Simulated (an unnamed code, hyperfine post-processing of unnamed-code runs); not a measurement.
# Hyperfine shifts in Mn(OH)2 from spin-polarised DFT

Aim: the shifts that the unpaired electrons of Mn give to the NMR lines of 1H and 17O in Mn(OH)2 at 340 K.

Program: the unnamed code. Level of theory: DFT, PBEsol+U, plane-wave PAW, default files (PAW set soft_2), collinear spin, scalar-relativistic. Results are calculated unless marked as measured.

### 1. Set-up

Symmetry: C2/m, No. 12, monoclinic system. Conventional cell: a = 5.741 Å, b = 3.317 Å, c = 4.626 Å, α = 90.00°, β = 90.11°, γ = 90.00°. Nearest to Mn lie 6 O at 2.20 Å. Nearest to O lie 1 H at 0.98 Å and 3 Mn at 2.20 Å. Nearest to H lie 1 O at 0.98 Å. Farther neighbours and most contacts between anions are not listed. That group holds within 0.01 Å; judged at 0.001 Å it is Cm (No. 8).

The cell is a computed entry of the Materials Project; it need not be the form that is stable at ambient conditions. The run's cell holds 10 atoms, a multiple of the primitive cell, so that one ion can be reversed against another. The atoms were relaxed beforehand at this level of theory at fixed cell, with all moments parallel.

### 2. All moments parallel

The hyperfine field is read from the state with all Mn moments parallel, which stands for the saturated paramagnet. A Hubbard U holds the open shell closer to the ion than the plain functional does, which changes how much spin reaches the ligands.

input.yaml

```yaml
crystal:
  lattice:
    - [-5.7411129, 3.31717326, 0.0]
    - [-2.87055645, -1.65858663, 0.0]
    - [-0.00866759, 0.0, 4.62648823]
  atoms:
    - { symbol: Mn, position: [0.0437714704, 0.0875429132, 0.0221062971], spin: 5.0 }
    - { symbol: Mn, position: [0.5437714704, 0.0875429132, 0.0221062971], spin: 5.0 }
    - { symbol: O, position: [0.3773622716, 0.7547245717, 0.7885307501] }
    - { symbol: O, position: [0.8773622716, 0.7547245717, 0.7885307501] }
    - { symbol: O, position: [0.2104633234, 0.4209266149, 0.255614967] }
    - { symbol: O, position: [0.7104633234, 0.4209266149, 0.255614967] }
    - { symbol: H, position: [0.3775640839, 0.7551283309, 0.5773668245] }
    - { symbol: H, position: [0.8775640839, 0.7551283309, 0.5773668245] }
    - { symbol: H, position: [0.2105459456, 0.4210917593, 0.4667771613] }
    - { symbol: H, position: [0.7105459456, 0.4210917593, 0.4667771613] }
magnetization:
  spin_polarized: true
kpoints:
  mp_grid: { grid: [4, 7, 5] }
scf:
  lower_state_search: "off"
  occupations: { method: fermi_dirac, width: 0.02 }
hamiltonian:
  xc: pbesol
  hubbard: [{ species: Mn, l: d, u_eff: 3.9 }]
output:
  efg:
    contact_densities: true
    quadrupole_moments_barn: { Mn: 0.33, O: -0.02558, H: 0.00285783 }
  forces: false
  write_density: true
  write_potential: true
  elf: true
  volumetric_format: npy
```

The run is started by

```console
> dft run input.yaml --threads 4 --pin off --max-ram 8192MiB --backend cpu --events-out ev --progress --plain --runs-dir out
```

Numbers of over 12 decimals in the logs are rounded to 6 here.

Output:

```text
[a pick of lines, long numbers rounded; other set-up, energy and force rows are left out]
Functional definition: PBEsol
Crystal: 10 atoms, lattice volume = 88.108 Å³
Basis set: ecut = 420 eV, 1755 PW (Γ)
Symmetry: 2 space group operations
Magnetic group: BNS 8.32 (UNI 39), of the structure as read, at distance tolerance 4.4e-5 Å
k-points: 71 of 140 (time reversal used)
Functional: x = pbesol(κ = 0.804, μ = 0.123457), c = pbesol(β = 0.046)
SCF iter   1: F=—  HF=-10053.117429 eV  |F-HF|=—  |Δ(HF+E_count)|=         —  Δρ=1.07e-1 (↑1.04e-1 ↓1.07e-1)  dr2=3.99e1  dr2_m=5.13e-1  M=9.996 μB ∫|m|=9.996 μB  β_m=0.30  ethr=3.10e-3  ⟨swp⟩=5.9  Hψ=23589  notcnv=0  defer=10
preconditioner: auto → Resta (q_TF=auto, 2.545 Å⁻¹)  ε∞=4.3  [insulator: Δε(μ)=0.119 eV  Ē_g=14.158 eV  σ=0.020 eV  W_gap=0.88  n_scr=20 (ndim 8)  ℏωp=25.6 eV  f_vac=0.000  D(μ)=0.19/eV (n_scr^D=0)  ε∞_Penn≈4.3]
SCF iter   2: F=—  HF=-10045.404258 eV  |F-HF|=—  |Δ(HF+E_count)|=    7.71e0  Δρ=4.52e-2 (↑4.52e-2 ↓3.06e-2)  dr2=7.18e0  dr2_m=8.81e-2  M=10.000 μB ∫|m|=10.000 μB  β_m=0.30  ethr=3.10e-3  ⟨swp⟩=3.1  Hψ=13849  notcnv=0  defer=935
SCF iter   3: F=—  HF=-10044.036717 eV  |F-HF|=—  |Δ(HF+E_count)|=    1.37e0  Δρ=2.61e-2 (↑2.61e-2 ↓2.15e-2)  dr2=3.14e0  dr2_m=1.93e-2  M=10.000 μB ∫|m|=10.000 μB  β_m=0.56  ethr=3.10e-3  ⟨swp⟩=2.7  Hψ=9807  notcnv=0  defer=924
SCF iter   4: F=—  HF=-10043.071684 eV  |F-HF|=—  |Δ(HF+E_count)|=   9.65e-1  Δρ=6.95e-3 (↑6.95e-3 ↓6.69e-3)  dr2=1.77e-1  dr2_m=1.87e-3  M=10.000 μB ∫|m|=10.000 μB  β_m=0.65  ethr=3.10e-3  ⟨swp⟩=3.4  Hψ=11346  notcnv=0  defer=892
SCF iter   5: F=—  HF=-10043.078488 eV  |F-HF|=—  |Δ(HF+E_count)|=   6.80e-3  Δρ=3.67e-3 (↑3.67e-3 ↓2.91e-3)  dr2=2.46e-2  dr2_m=1.07e-3  M=10.000 μB ∫|m|=10.000 μB  β_m=0.76  ethr=3.05e-4  ⟨swp⟩=2.8  Hψ=10839  notcnv=0  defer=795
SCF iter   6: F=—  HF=-10043.083644 eV  |F-HF|=—  |Δ(HF+E_count)|=   5.16e-3  Δρ=1.99e-3 (↑1.99e-3 ↓1.50e-3)  dr2=6.25e-3  dr2_m=1.74e-4  M=10.000 μB ∫|m|=10.000 μB  β_m=0.67  ethr=4.25e-5  ⟨swp⟩=2.9  Hψ=10846  notcnv=0  defer=795
SCF iter   7: F=—  HF=-10043.083031 eV  |F-HF|=—  |Δ(HF+E_count)|=   6.12e-4  Δρ=4.79e-4 (↑4.79e-4 ↓3.24e-4)  dr2=3.00e-4  dr2_m=5.56e-5  M=10.000 μB ∫|m|=10.000 μB  β_m=0.84  ethr=1.08e-5  ⟨swp⟩=2.1  Hψ=9413  notcnv=0  defer=795
SCF iter   8: F=—  HF=-10043.083498 eV  |F-HF|=—  |Δ(HF+E_count)|=   4.67e-4  Δρ=1.66e-4 (↑1.66e-4 ↓1.60e-4)  dr2=5.35e-5  dr2_m=5.68e-6  M=10.000 μB ∫|m|=10.000 μB  β_m=0.76  ethr=5.17e-7  ⟨swp⟩=2.5  Hψ=10700  notcnv=0  defer=795
SCF iter   9: F=—  HF=-10043.083480 eV  |F-HF|=—  |Δ(HF+E_count)|=   1.86e-5  Δρ=5.77e-5 (↑5.77e-5 ↓5.47e-5)  dr2=6.31e-6  dr2_m=8.21e-7  M=10.000 μB ∫|m|=10.000 μB  β_m=0.81  ethr=9.23e-8  ⟨swp⟩=2.0  Hψ=8380  notcnv=0  defer=795
SCF iter  10: F=—  HF=-10043.083483 eV  |F-HF|=—  |Δ(HF+E_count)|=   3.52e-6  Δρ=2.33e-5 (↑2.33e-5 ↓1.96e-5)  dr2=1.54e-6  dr2_m=2.32e-8  M=10.000 μB ∫|m|=10.000 μB  β_m=0.82  ethr=1.09e-8  ⟨swp⟩=2.4  Hψ=8905  notcnv=0  defer=795
SCF iter  11: F=—  HF=-10043.083484 eV  |F-HF|=—  |Δ(HF+E_count)|=   8.85e-7  Δρ=5.75e-6 (↑5.75e-6 ↓5.22e-6)  dr2=1.36e-7  dr2_m=7.27e-10  M=10.000 μB ∫|m|=10.000 μB  β_m=0.91  ethr=2.65e-9  ⟨swp⟩=2.0  Hψ=7921  notcnv=0  defer=795
SCF iter  12: F=-10043.083484 eV  HF=-10043.083484 eV  |F-HF|=1.25e-9  |Δ(HF+E_count)|=   1.53e-7  Δρ=1.77e-6 (↑1.77e-6 ↓1.44e-6)  dr2=6.81e-9  dr2_m=4.79e-10  M=10.000 μB ∫|m|=10.000 μB  ethr=1.72e-10  ⟨swp⟩=9.5  Hψ=25041  notcnv=0
SCF 1 converged in 12 iterations: F = -10043.083484 eV  dr2 = 6.81e-9
SCF converged after 12 iterations
Magnetization: 10.0000 μB (34.0000 up, 24.0000 down)
Absolute magnetization: 10.0000 μB (∫|ρ↑−ρ↓|, with the PAW one-centre terms)
Per-site moments (μB) at R_I (Å): [(4.264024, 0.906231), (4.264024, 0.906231), (0.028043, 0.402991), (0.028043, 0.402991), (0.028044, 0.402989), (0.028044, 0.402989), (0.0033437, 0.402991), (0.0033437, 0.402991), (0.00334425, 0.402989), (0.00334425, 0.402989)]
Free energy (F): -10043.083484 eV
Fermi energy:    7.285262 eV
--- PAW observables at the nuclei: V_zz in 10²¹ V/m², potentials from the cell's mean, atoms counted from 1 ---
  atom   1  Mn V_zz =    +1.964522   η = 0.0136   by run symmetry: allowed   C_q = +15.6756 MHz
            electrostatic potential = -3026.297417 V   contact ρ = 87573.651921 e/Å³   contact ρ_s (e/Å³): all electrons -4.377464, valence +5.597126
  atom   2  Mn V_zz =    +1.964522   η = 0.0136   by run symmetry: allowed   C_q = +15.6756 MHz
            electrostatic potential = -3026.297417 V   contact ρ = 87573.651921 e/Å³   contact ρ_s (e/Å³): all electrons -4.377464, valence +5.597126
  atom   3  O  V_zz =   +11.297555   η = 0.0009   by run symmetry: allowed   C_q = -6.9878 MHz
            electrostatic potential = -620.295222 V   contact ρ = 2142.157708 e/Å³   contact ρ_s (e/Å³): all electrons +1.266357, valence +1.336569
  atom   4  O  V_zz =   +11.297555   η = 0.0009   by run symmetry: allowed   C_q = -6.9878 MHz
            electrostatic potential = -620.295222 V   contact ρ = 2142.157708 e/Å³   contact ρ_s (e/Å³): all electrons +1.266357, valence +1.336569
  atom   5  O  V_zz =   +11.295630   η = 0.0035   by run symmetry: allowed   C_q = -6.9866 MHz
            electrostatic potential = -620.294541 V   contact ρ = 2142.157335 e/Å³   contact ρ_s (e/Å³): all electrons +1.266291, valence +1.336517
  atom   6  O  V_zz =   +11.295630   η = 0.0035   by run symmetry: allowed   C_q = -6.9866 MHz
            electrostatic potential = -620.294541 V   contact ρ = 2142.157335 e/Å³   contact ρ_s (e/Å³): all electrons +1.266291, valence +1.336517
  atom   7  H  V_zz =    +4.055260   η = 0.0001   by run symmetry: allowed   C_q = +0.2802 MHz
            electrostatic potential = -38.375523 V   contact ρ = 2.931611 e/Å³   contact ρ_s (e/Å³): all electrons +0.027045, valence +0.027040
  atom   8  H  V_zz =    +4.055260   η = 0.0001   by run symmetry: allowed   C_q = +0.2802 MHz
            electrostatic potential = -38.375523 V   contact ρ = 2.931611 e/Å³   contact ρ_s (e/Å³): all electrons +0.027045, valence +0.027040
  atom   9  H  V_zz =    +4.055203   η = 0.0005   by run symmetry: allowed   C_q = +0.2802 MHz
            electrostatic potential = -38.374993 V   contact ρ = 2.931592 e/Å³   contact ρ_s (e/Å³): all electrons +0.027049, valence +0.027044
  atom  10  H  V_zz =    +4.055203   η = 0.0005   by run symmetry: allowed   C_q = +0.2802 MHz
            electrostatic potential = -38.374993 V   contact ρ = 2.931592 e/Å³   contact ρ_s (e/Å³): all electrons +0.027049, valence +0.027044
--- Band table (eV; the first three rows and the last of 142) ---
  k-point 0 ↑: bands = ["-73.6085", "-73.6068", "-42.5244", "-42.5204", "-42.4936", "-42.4734", "-42.4670", "-42.4664", "-13.4542", "-12.7380", "-12.5470", "-12.2201", "-2.3654", "-0.6715", "-0.6586", "0.5479", "1.1196", "1.1243", "1.2138", "1.6252", "2.5382", "2.9601", "3.0763", "3.1256", "3.1266", "3.4062", "3.4881", "3.8690", "4.3086", "4.3098", "4.9614", "6.3345", "6.3367", "6.4834", "8.0078", "11.8542", "12.2658", "13.8566", "14.5477", "16.3737", "16.7228", "17.6066", "18.3772", "19.8517"]
  k-point 1 ↑: bands = ["-73.6085", "-73.6068", "-42.5244", "-42.5205", "-42.4936", "-42.4734", "-42.4670", "-42.4664", "-13.3551", "-12.7511", "-12.5267", "-12.3508", "-2.1157", "-1.0453", "-0.6360", "0.8021", "0.8904", "1.1397", "1.1437", "1.5505", "2.5812", "2.9986", "3.1185", "3.1194", "3.2223", "3.3917", "3.4885", "3.8637", "4.2291", "4.2329", "5.0443", "6.3796", "6.4134", "6.4137", "8.5655", "11.9714", "12.2774", "13.6156", "14.7577", "15.9468", "16.0166", "17.6098", "19.0458", "19.2853"]
  k-point 2 ↑: bands = ["-73.6086", "-73.6068", "-42.5245", "-42.5205", "-42.4936", "-42.4734", "-42.4670", "-42.4664", "-13.0973", "-12.7679", "-12.6587", "-12.4978", "-1.5225", "-1.3648", "-0.7427", "-0.0136", "1.1733", "1.1761", "1.2897", "1.4487", "2.7088", "3.0626", "3.1078", "3.1088", "3.3675", "3.4541", "3.4897", "3.8422", "4.1075", "4.1149", "5.1304", "6.1991", "6.5304", "6.5325", "9.7604", "11.6833", "12.5195", "13.0748", "15.1973", "15.7379", "15.9854", "16.6236", "17.5288", "19.4608"]
  k-point 70 ↓: bands = ["-68.5952", "-68.5946", "-37.6057", "-37.6045", "-37.5645", "-37.5627", "-37.5535", "-37.5457", "-12.7137", "-12.5182", "-12.3510", "-12.2721", "-0.8010", "-0.4452", "-0.1074", "0.1680", "2.0995", "2.4029", "2.8151", "2.8676", "2.9764", "3.2587", "3.6691", "3.8219", "10.8481", "11.0263", "11.3023", "11.3520", "11.4334", "11.4871", "11.8938", "12.0414", "12.1650", "12.2345", "12.9445", "13.8511", "14.7876", "15.1348", "15.5337", "16.2110", "16.4241", "17.0212", "18.5291", "19.2038"]
Occupation matrices written to <dir>
```

It took 17 s on 4 threads of Arm Neoverse V2, shared host; peak memory 0.72 GiB; 66 s of CPU time.

The cell holds 10.00 μB on 2 Mn, so S = 2.50. The contact field is B = (2μ₀/3) μB ρ_s, 7.769 T for 1 e/Å³, and A_iso = γB/(2πS) sums over all ions. The valence part leaves out the polarisation of the shells that the files keep in the core (H has none; for Li and Na most or all inner electrons count as valence):

```tsv
site	atom	atoms in cell	links to Mn	field (T)	valence part (T)	A_iso (MHz)
H	7	4	3 Mn through links of 119° (3)	0.210	0.210	3.58
O	3	4	bonded to 3 Mn at 2.20 Å	9.84	10.4	-22.7
```

Spin density in the ac plane at fractional y = 0.421, with atoms of O and H within 0.2 Å of it.

Ten even steps from '0' (0.00 e/Å³) to '9' (0.19 e/Å³), each cell a mean:
```
420000245420000245
100000011100000011
000000000000000000
000000000000000000
000000000000000000
000000000000000000
000000000000000000
000000000000000000
001441000001441000
200330013200330013
520000157520000157
730000269730000269
```
Columns run along a (6.6 Å), rows up along c (4.6 Å). Atoms in or near the plane, at fractional coordinates: O at (0.21, 0.26), O at (0.71, 0.26), H at (0.21, 0.47), H at (0.71, 0.47).

### 3. One ion reversed at a time

Above the ordering point the moments are not free: their couplings set the Weiss constant, which scales every shift. Reversing one ion measures these couplings, and shows at once how much of each shift that ion sends.

input.yaml: that of step 2 with these lines changed.

```diff
@@ -6,4 +6,4 @@
   atoms:
-    - { symbol: Mn, position: [0.0437714704, 0.0875429132, 0.0221062971], spin: 5.0 }
-    - { symbol: Mn, position: [0.5437714704, 0.0875429132, 0.0221062971], spin: 5.0 }
+    - { symbol: Mn, position: [0.0437714704, 0.0875429132, 0.0221062971], spin: -4.3 }
+    - { symbol: Mn, position: [0.5437714704, 0.0875429132, 0.0221062971], spin: 4.3 }
     - { symbol: O, position: [0.3773622716, 0.7547245717, 0.7885307501] }
@@ -31,5 +31 @@
   forces: false
-  write_density: true
-  write_potential: true
-  elf: true
-  volumetric_format: npy
```

Output:

```text
[a pick of lines, long numbers rounded; other set-up, energy and force rows are left out]
[...]
atom   1  Mn V_zz =    +1.983583   η = 0.0130   by run symmetry: allowed   C_q = +15.8277 MHz
[...]
atom   2  Mn V_zz =    +1.983613   η = 0.0130   by run symmetry: allowed   C_q = +15.8280 MHz
[...]
atom   3  O  V_zz =   +11.268259   η = 0.0025   by run symmetry: allowed   C_q = -6.9697 MHz
[...]
atom   4  O  V_zz =   +11.268232   η = 0.0025   by run symmetry: allowed   C_q = -6.9696 MHz
[...]
atom   5  O  V_zz =   +11.266354   η = 0.0048   by run symmetry: allowed   C_q = -6.9685 MHz
[...]
atom   6  O  V_zz =   +11.266319   η = 0.0048   by run symmetry: allowed   C_q = -6.9685 MHz
[...]
atom   7  H  V_zz =    +4.054990   η = 0.0001   by run symmetry: allowed   C_q = +0.2802 MHz
[...]
atom   8  H  V_zz =    +4.054998   η = 0.0001   by run symmetry: allowed   C_q = +0.2802 MHz
[...]
atom   9  H  V_zz =    +4.054870   η = 0.0006   by run symmetry: allowed   C_q = +0.2802 MHz
[...]
atom  10  H  V_zz =    +4.054879   η = 0.0006   by run symmetry: allowed   C_q = +0.2802 MHz
[...]
Occupation matrices written to <dir>
```

It took 15 s on 4 threads; peak memory 0.74 GiB.

The parallel state has -10043.0835 eV at zero smearing. Each flip reverses one ion with all its periodic images. It gives an energy and, by half the change of the contact field, the share of that set of ions in each shift at 340 K (ppm; atoms of one site can get unlike shares):

```tsv
atom reversed	energy (eV)	change (meV)	H	O
Mn1	-10043.0959	-12.4	321 / 322 / 647 / 648	15900 / 29400
```

In mean-field theory Θ = ΔE (S + 1) / (6 S k_B): Θ = -34 K. Couplings between an ion and its own images are missing, and in this cell images lie no farther than 1.2 times the shortest distance between magnetic ions, so couplings that may matter are lost and this Θ is not relied on. Θ = 0 is used for the shifts.

### 4. Other levels of theory

Spin transfer to the ligands hangs on how far the functional delocalises the open shell, so other levels show how much the fields depend on it.

Contact fields (T) with all moments parallel; times on 4 threads of Arm Neoverse V2, shared host. Each level takes the cutoff that its files ask for.

```tsv
level	moment (μB)	time	H	O
PBEsol +U Mn 3.9 eV	10.00	17 s	0.210	9.84
r2SCAN +U Mn 1 eV	10.00	47 s	0.230	12.4
LDA +U Mn 3.9 eV	10.00	19 s	0.195	9.47
```

### 5. From fields to shifts

The shift is δ = B · g μB (S + 1) / (3 k_B (T − Θ)) with g = 2; at 340 K and Θ = 0 K one tesla gives 4610 ppm. The anisotropy is a sum over point dipoles on the Mn ions, scaled alike; on atoms bound to Mn, spin in their own p shell adds an anisotropy that this leaves out.

```tsv
site	nucleus	δ_iso (ppm)	with the calculated Θ	reduced anisotropy (ppm)	asymmetry
H	1H	969	882	2830	0.00
O	17O	45400	41300	-1430	0.01
```

The reduced anisotropy is δ_zz − δ_iso, with zz the principal value farthest from δ_iso. The Weiss constant adds its own doubt: exchange couplings from semilocal functionals with a U can miss even their sign, and a Θ lower by 100 K would lower every shift by 23 %.

1H MAS at 2.35 T (100.1 MHz), 40 kHz, 340 K; contact and dipolar shift alone, no orbital or quadrupolar part; lines under 1.5 % of the strongest are left out. Lines of the NMR spectrum (strongest = 100):

```tsv
position (ppm)	label	intensity
-1030.2	H -5	5.5
-630.5	H -4	27
-230.7	H -3	91
169.1	H -2	100
568.8	H -1	58
968.6	H centre	22
1368.4	H +1	36
1768.2	H +2	41
2167.9	H +3	18
2567.7	H +4	40
2967.5	H +5	29
3367.2	H +6	19
3767.0	H +7	8.1
4166.8	H +8	2.9
```

### 6. Results

| Quantity | Value |
| --- | --- |
| spin of Mn | 2.50 |
| Weiss constant, mean field (rough, not used) | -34 K |
| 1H contact shift at 340 K, Θ = 0 K | 969 ppm |
| 17O contact shift at 340 K, Θ = 0 K | 45400 ppm |

What this shows: At 340 K the Mn moments shift 1H on H by 969 ppm and 17O on O by 45400 ppm, scaled with a pure Curie law. No measured Weiss constant is at hand, and the one from single flips is too rough to scale with, so the shifts are given for a pure Curie law; each 30 K of Θ would move them by about 9 %. The flip reverses only 4 of the 6 nearest couplings; if all are alike and farther ones are small, Θ would be near -50 K, and at 340 K every shift would be 0.87 times the value at Θ = 0. The calculated Θ of -34 K would multiply them by 0.91. Over the levels shown that keep the moment, the field at H runs from 0.195 T (LDA +U Mn 3.9 eV) to 0.230 T (r2SCAN +U Mn 1 eV). 2 further runs of this session (trial settings, or flips that did not finish) are not shown. All this holds only well above the ordering temperature and the strongest exchange, neither of which is computed. The orbital (chemical) shift and the pseudocontact shift from g anisotropy are not included. For anions bound to the magnetic ion the point-dipole anisotropy lacks the spin in their own p orbitals, and their lines are broad and relax fast. The dipole sum is for a spherical crystallite; bulk susceptibility, which broadens real lines, and quadrupolar couplings are left out.

[Logs are printed without paths, hosts, clocks, repeated set-up lines and the standing remarks that a program may print on its own settings, such as how far it seeks lower states.]

[Hosts, paths, dates, database ids (printed as entryN), source tags and the programs' standing remarks are cut or masked in the printed files.]
